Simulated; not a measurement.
# CrTeSe (model structure) sheet: optical absorption, part 2 of 2

Wanted: the polarisability per area and the absorbance of a CrTeSe (model structure) sheet. The structure is a model built here, which may or may not match a known phase.

DFT, PBE, plane-wave PAW, default files, scalar-relativistic, independent-particle optical response without local fields.

So far: Set-up; Relaxation.

### 3. Ground state and bands

First the ground state: is it a metal or has it a gap?

This step: DFT, PBE, plane-wave PAW, default files, scalar-relativistic, ground state.

Contents of input.yaml:

```yaml
crystal:
  lattice:
    - [3.5763355693, 2.8e-09, 0.0]
    - [-1.788167787, 3.097197454, 0.0]
    - [0.0, 0.0, 29.7069190161]
  atoms:
    - { symbol: Te, position: [0.0, 0.0, 0.2653815271] }
    - { symbol: Se, position: [0.6666666667, 0.3333333333, 0.3712056445] }
    - { symbol: Cr, position: [0.3333333333, 0.6666666667, 0.32649323], spin: 3.0 }
  periodic: [true, true, false]
magnetization:
  spin_polarized: true
kpoints:
  mp_grid: { grid: [9, 9, 1] }
  band_path:
    path:
      - [0.0, 0.0, 0.0]
      - [0.5, 0.0, 0.0]
      - [0.33333333, 0.33333333, 0.0]
      - [0.0, 0.0, 0.0]
    npoints: 20
scf:
  occupations: { method: fermi_dirac, width: 0.05 }
  n_extra_bands: 9
hamiltonian:
  xc: pbe
  pseudopotentials: { kind: paw }
output:
  forces: true
  stress: true
  populations: true
  write_bands: true
  write_density: true
  write_potential: true
  elf: true
  volumetric_format: npy
```

Run with:

```sh
> dft run input.yaml --threads 4 --pin off --max-ram 8192MiB --backend cpu --events-out ev --progress --plain --runs-dir out
```

Numbers of over 12 decimals in the logs are rounded to 6 here.

The program printed:

```text
[...]
Crystal: 3 atoms, lattice volume = 329.052 Å³
Basis set: ecut = 420 eV, 6309 PW (Γ), exchange–correlation on 48×48×400 points (8 copies of the dense FFT grid, shifted against one another)
Bands: 32, of which v1, the nominal top of the filled ones, is band 23 counted from 1 (22 counted from 0)
Symmetry: 6 space group operations
[...]
k-points: 12 of 81 (time reversal used)
[...]
Starting moments: Σ|m| = 3 μB on 1 of 3 sites
[...]
SCF iter   1: F=—  HF=-15828.730972 eV  |F-HF|=—  |Δ(HF+E_count)|=         —  Δρ=2.60e-2 (↑2.60e-2 ↓1.46e-2)  dr2=5.70e0  dr2_m=2.23e-1  M=2.197 μB ∫|m|=2.678 μB  β_m=0.30  ethr=3.10e-3  ⟨swp⟩=16.3  Hψ=5592  notcnv=0  defer=7
[...]
SCF iter  12: F=-15827.752233 eV  HF=-15827.752233 eV  |F-HF|=2.33e-8  |Δ(HF+E_count)|=   5.04e-9  Δρ=3.72e-7 (↑3.72e-7 ↓3.58e-7)  dr2=2.37e-8  dr2_m=7.50e-11  M=2.389 μB ∫|m|=3.221 μB  ethr=1.41e-12  ⟨swp⟩=10.5  Hψ=4931  notcnv=0
SCF 1 converged in 12 iterations: F = -15827.752233 eV  dr2 = 2.37e-8
[...]
WARN: The output density's exchange-correlation potential varies sharply where the density is thin. Do not read a vacuum level from v_tot or v_xc, or from such a field of the output density. On a cell that repeats whose density bears no net charge and no dipole along the vacuum's axis use v_es (v_loc + v_h of the components); under efield.dipole_correction with no amplitude use v_es + v_field, which holds any externa [...]
NSCF: frozen V_eff on 61 k-points
SCF converged after 12 iterations
an eigenvalue changed by more than its tolerance at an iteration that met the thresholds in force, so the SCF went on 2 times, its first undamped step at iteration 11: the last check found none over its tolerance
Magnetization: 2.3893 μB (24.1946 up, 21.8054 down)
Absolute magnetization: 3.2135 μB (∫|ρ↑−ρ↓|, with the PAW one-centre terms)
[...]
Per-site moments (μB) at R_I (Å): [(-0.143194, 1.134129), (-0.122329, 1.012743), (2.484917, 1.012743)]
Free energy (F): -15827.752233 eV
[...]
Internal energy: -15827.736458 eV  (E = F + TS)
E sigma→0 (E₀):  -15827.744346 eV
Entropy (-TS):   -0.015775 eV (-5.258 meV/atom)
Fermi energy:    -5.227951 eV
[...]
--- Forces (eV/Å), atoms counted from 1 ---
  atom   1  Te     0.00000000     0.00000000    -0.07562127
  atom   2  Se    -0.00000000     0.00000000     0.00568963
  atom   3  Cr    -0.00000000    -0.00000000     0.06990579
  max |Σ_I F_I| component: 2.59e-5 eV/Å
--- 2D stress c σ (N/m, compression-positive) ---
       -0.011698      -0.000000       0.000000
       -0.000000      -0.011698       0.000000
        0.000000       0.000000       0.000000
  P = ½ c Tr σ = -0.0117 N/m
--- Band table (eV; the first three rows and the last of 24) ---
  k-point 0 ↑: bands = [... 19 lower, -6.9440, -6.3854, -6.3854, -5.4606, -3.8670, -3.8670, -2.1373, -2.1373, ... 5 higher]
  k-point 1 ↑: bands = [... 19 lower, -6.7869, -6.5041, -6.4704, -5.5753, -4.4029, -3.9899, -2.9788, -2.3286, ... 5 higher]
  k-point 2 ↑: bands = [... 19 lower, -7.4980, -6.6174, -6.5977, -5.8030, -5.0820, -4.4060, -3.7130, -2.5986, ... 5 higher]
  k-point 11 ↓: bands = [... 19 lower, -8.0615, -7.0553, -7.0059, -3.3187, -3.3107, -3.2254, -2.5760, -2.0332, ... 5 higher]
  the weakly bound empty levels are not read free of the cell's end (no_gap_told)
--- Löwdin populations: 3 sites ---
  site symbol       q [e]    m [muB]
     0     Te     16.0808    -0.2433
     1     Se     16.2314    -0.2095
     2     Cr     13.5075     2.8233
  spilling = 0.003920 (of n_electrons = 46.000000)
```

Elapsed: 14 s, on 4 threads of Intel Xeon 6975P-C (Granite Rapids), shared host; peak memory 1 GiB.

Numbers from this step:

```
free energy            : -15827.7522 eV
Fermi energy           : -5.228 eV
magnetization          : 2.389 μB
absolute magnetization : 3.213 μB
site moments           : -0.1432, -0.1223, 2.485 μB
electrons              : 46
symmetry operations    : 6
gap on the path        : 0 eV
```

There are states at the Fermi level within the smearing, so the occupations stay smeared and the carriers get a Drude term. The cell is left with forces up to 0.08 eV/Å after its relaxation.

Both spins together. Electronic bands along the path, in eV, zero at the Fermi level; # counts the bands kept:

```
  point    #14    #15    #16    #17   #18   #19   #20   #21
      Γ   1.22   1.22   1.36   1.36  1.44  1.44  1.78  3.09
halfway  -0.64  -0.10   0.01   0.68  1.23  1.51  2.00  2.20
      M  -0.88  -0.63  -0.48  -0.42  0.94  2.07  2.09  2.35
halfway  -1.68  -0.75  -0.52  -0.23  1.46  1.47  2.09  2.13
      K  -1.78  -0.78  -0.42  -0.29  1.22  1.91  1.92  2.00
halfway  -0.88  -0.72  -0.22   0.44  1.47  1.59  1.91  1.99
      Γ   1.22   1.22   1.36   1.36  1.44  1.44  1.78  3.09
```

Spin density in the ca plane at fractional y = 0.000, with atoms of Te within 0.2 Å of it.

Ten even steps from '0' (-0.03 e/Å³) to '9' (0.12 e/Å³), each cell a mean:
```
11111111111111111111100112211111111111111111
11111111111111111100000123211111111111111111
11111111111111111100001345321111111111111111
11111111111111111111113587421011111111111111
11111111111111111111123698321011111111111111
11111111111111111110012466421111111111111111
11111111111111111100001233321111111111111111
11111111111111111101100122211111111111111111
11111111111111111111110012211111111111111111
```
Atoms in or near the plane, at fractional coordinates: Te at (0.27, 0.00).

Valence density in the ca plane at fractional y = 0.000, with atoms of Te within 0.2 Å of it. It is the smooth field of the valence electrons, not physical close to the nuclei.

Values in units of 1e0 e/Å³, 5 rows by 16 columns, each cell a mean:
```
0.0 0.0 0.0 0.0 0.3 5.3 1.8 0.1 0.1 0.0 0.0 0.0 0.0 0.0 0.0 0.0
0.0 0.0 0.0 0.0 0.1 0.4 0.3 0.2 0.3 0.2 0.0 0.0 0.0 0.0 0.0 0.0
0.0 0.0 0.0 0.0 0.0 0.1 0.2 0.3 0.5 0.2 0.0 0.0 0.0 0.0 0.0 0.0
0.0 0.0 0.0 0.0 0.1 0.8 0.4 0.2 0.2 0.1 0.0 0.0 0.0 0.0 0.0 0.0
0.0 0.0 0.0 0.0 0.4 8.1 2.6 0.1 0.1 0.0 0.0 0.0 0.0 0.0 0.0 0.0
```
Atoms in or near the plane, at fractional coordinates: Te at (0.27, 0.00).

### 4. Spectrum

With the density converged, the vertical transitions are summed over the zone.

This step: DFT, PBE, plane-wave PAW, default files, scalar-relativistic, independent-particle optical response without local fields.

input.yaml, the sections that differ from step 3:

```yaml
kpoints:
  mp_grid: { grid: [11, 11, 1] }
scf:
  occupations: { method: fermi_dirac, width: 0.05 }
output:
  optics:
    e_range: [0, 10]
    de: 0.05
    sigma: 0.15
    drude_damping: 0.1
    nscf_kmesh: { grid: [21, 21, 1] }
    bands: { spectra_wanted_up_to: 10 }
# crystal, magnetization, hamiltonian: as in step 3
```

The program printed:

```text
[...]
Crystal: 3 atoms, lattice volume = 329.052 Å³
Basis set: ecut = 420 eV, 6309 PW (Γ)
Bands: 30, of which v1, the nominal top of the filled ones, is band 23 counted from 1 (22 counted from 0)
Symmetry: 6 space group operations
[...]
k-points: 16 of 121 (time reversal used)
[...]
Starting moments: Σ|m| = 3 μB on 1 of 3 sites
[...]
SCF iter   1: F=—  HF=-15828.718421 eV  |F-HF|=—  |Δ(HF+E_count)|=         —  Δρ=2.67e-2 (↑2.67e-2 ↓1.44e-2)  dr2=5.85e0  dr2_m=2.43e-1  M=2.171 μB ∫|m|=2.649 μB  β_m=0.30  ethr=3.10e-3  ⟨swp⟩=16.7  Hψ=6981  notcnv=0
[...]
SCF iter  14: F=-15827.759660 eV  HF=-15827.759660 eV  |F-HF|=1.44e-10  |Δ(HF+E_count)|=  3.64e-11  Δρ=4.63e-9 (↑4.63e-9 ↓4.15e-9)  dr2=2.67e-13  dr2_m=2.67e-14  M=2.427 μB ∫|m|=3.229 μB  ethr=1.00e-12  ⟨swp⟩=13.7  Hψ=4402  notcnv=0
SCF 1 converged in 14 iterations: F = -15827.759660 eV  dr2 = 2.67e-13
[...]
WARN: output.optics: on 7 of the rows wanted, those up to 10.000 eV, the energy-loss function is not bounded in the bands left out, and is left empty along some axis. In full: what the bands over the 60 summed would add to eps1, eps2 and the energy-loss function is held between a lower and an upper bound (8 Lanczos steps). eps1, eps2 and their loss function (loss_summed_bands) are given on every row as the summed ban [...]
SCF converged after 14 iterations
Magnetization: 2.4274 μB (24.2137 up, 21.7863 down)
Absolute magnetization: 3.2221 μB (∫|ρ↑−ρ↓|, with the PAW one-centre terms)
[...]
Per-site moments (μB) at R_I (Å): [(-0.136287, 1.134129), (-0.119547, 1.012743), (2.503465, 1.012743)]
Free energy (F): -15827.759660 eV
[...]
Internal energy: -15827.746301 eV  (E = F + TS)
E sigma→0 (E₀):  -15827.752980 eV
Entropy (-TS):   -0.013359 eV (-4.453 meV/atom)
Fermi energy:    -5.235144 eV
[...]
--- Band table (eV; the first three rows and the last of 32) ---
  k-point 0 ↑: bands = [... 19 lower, -6.9536, -6.4024, -6.4024, -5.4697, -3.8779, -3.8779, -2.1486, -2.1486, ... 3 higher]
  k-point 1 ↑: bands = [... 19 lower, -6.8236, -6.4770, -6.4617, -5.5432, -4.2753, -3.9584, -2.7733, -2.2857, ... 3 higher]
  k-point 2 ↑: bands = [... 19 lower, -7.0866, -6.6095, -6.5793, -5.7420, -4.8555, -4.2332, -3.5940, -2.5265, ... 3 higher]
  k-point 15 ↓: bands = [... 19 lower, -7.9581, -7.0761, -6.9907, -3.4737, -3.2331, -3.1355, -2.6031, -2.0067, ... 3 higher]
  the weakly bound empty levels are not read free of the cell's end (no_gap_told)
```

Elapsed: 97 s, on 4 threads; peak memory 2.9 GiB.

Read-outs, printed or worked out from the files:

| Property | Result |
| --- | --- |
| magnetization | 2.427 μB |
| absolute magnetization | 3.222 μB |
| site moments | -0.1363, -0.1195, 2.503 μB |
| strongest absorbance peak | 7.252 eV |
| peak absorbance | 13.30 % |
| bands summed | 60 |
| spectra valid up to | 15.25 eV |
| program's estimate of the k-sum error in Im epsilon | 0.14 % |
| electrons in the f-sum | 18.91 |

The absorbance of the free sheet, E ∥ x or y has structure finer than the step of the table below, so its rows give means over 0.5 eV, whole bins alone (the curve runs from 0.3 to 10 eV). Peaks (eV: height): 1.55: 12.5, 2.25: 11.7, 2.95: 12.6, 4.10: 12.6, 4.95: 9.58, 7.25: 13.3, 9.25: 12.9.

Absorbance of the free sheet, E ∥ x or y against photon energy; means over each step:

```
photon energy (eV)  absorbance of the free sheet, E ∥ x or y (%)
               1.0                                          5.17
               1.5                                          10.5
               2.0                                          8.51
               2.5                                          9.52
               3.0                                          11.3
               3.5                                          9.81
               4.0                                          11.3
               4.5                                          8.64
               5.0                                          8.48
               5.5                                          6.10
               6.0                                          5.93
               6.5                                          7.73
               7.0                                          11.4
               7.5                                          10.3
               8.0                                          8.56
               8.5                                          9.83
               9.0                                          12.0
               9.5                                          11.6
```

The Im polarisability per area, E ∥ x or y has structure finer than the step of the table below, so its rows give means over 0.5 eV, whole bins alone (the curve runs from 0.3 to 10 eV). Peaks (eV: height): 1.55: 14.6, 2.25: 9.30, 2.95: 7.71, 7.25: 3.34.

The Im polarisability per area, E ∥ x or y by photon energy; means over each step:

```
photon energy (eV)  Im polarisability per area, E ∥ x or y (Å)
               1.0                                        8.54
               1.5                                        12.4
               2.0                                        7.31
               2.5                                        6.73
               3.0                                        6.73
               3.5                                        4.92
               4.0                                        5.02
               4.5                                        3.34
               5.0                                        2.93
               5.5                                        1.86
               6.0                                        1.65
               6.5                                        2.03
               7.0                                        2.88
               7.5                                        2.43
               8.0                                        1.84
               8.5                                        2.02
               9.0                                        2.39
               9.5                                        2.18
```

The Re polarisability per area, E ∥ x or y by photon energy:

```
photon energy (eV)  Re polarisability per area, E ∥ x or y (Å)
               0.5                                       -10.7
               1.0                                        3.10
               1.5                                        2.62
               2.0                                        1.59
               2.5                                       -1.41
               3.0                                      -0.665
               3.5                                       -1.52
               4.0                                      -0.443
               4.5                                       -2.15
               5.0                                       -1.57
               5.5                                      -0.933
               6.0                                      -0.417
               6.5                                       0.630
               7.0                                      0.0678
               7.5                                       -1.28
               8.0                                      -0.713
               8.5                                      -0.370
               9.0                                      -0.526
               9.5                                       -1.32
              10.0                                       -1.21
```

### 5. Outcome

```json
{
 "gap on the path": "0 eV",
 "strongest absorbance peak": "7.25 eV",
 "peak absorbance": "13.3 %"
}
```

What this shows: At this level (PBE, independent particles) the CrTeSe sheet is metallic or nearly so and absorbs 11.7 % of green light at normal incidence. In the base run the highest peak of the absorbance, the carriers’ rise at the lowest energies apart, is 13.3 % of normally incident light, at 7.25 eV (E ∥ x, up to 10 eV). The carriers' damping of 0.1 eV is typed, not computed; it shapes the response at the lowest energies. Spin-orbit coupling is left out although heavy atoms are present. The magnetic state comes from one start and need not be the lowest. In the base run the cell is 29.7 Å high, and the in-plane polarisability is (ε − 1) times that height over 4π; a run in another cell uses its own height. The Fermi-Dirac width of 0.05 eV acts as an electron temperature of 580 K in the carriers' term.

[Logs are printed without paths, hosts, clocks, repeated set-up lines and the standing remarks that a program may print on its own settings, such as how far it seeks lower states.]

[Hosts, paths, dates, database ids (printed as entryN), source tags and the programs' standing remarks are cut or masked in the printed files.]
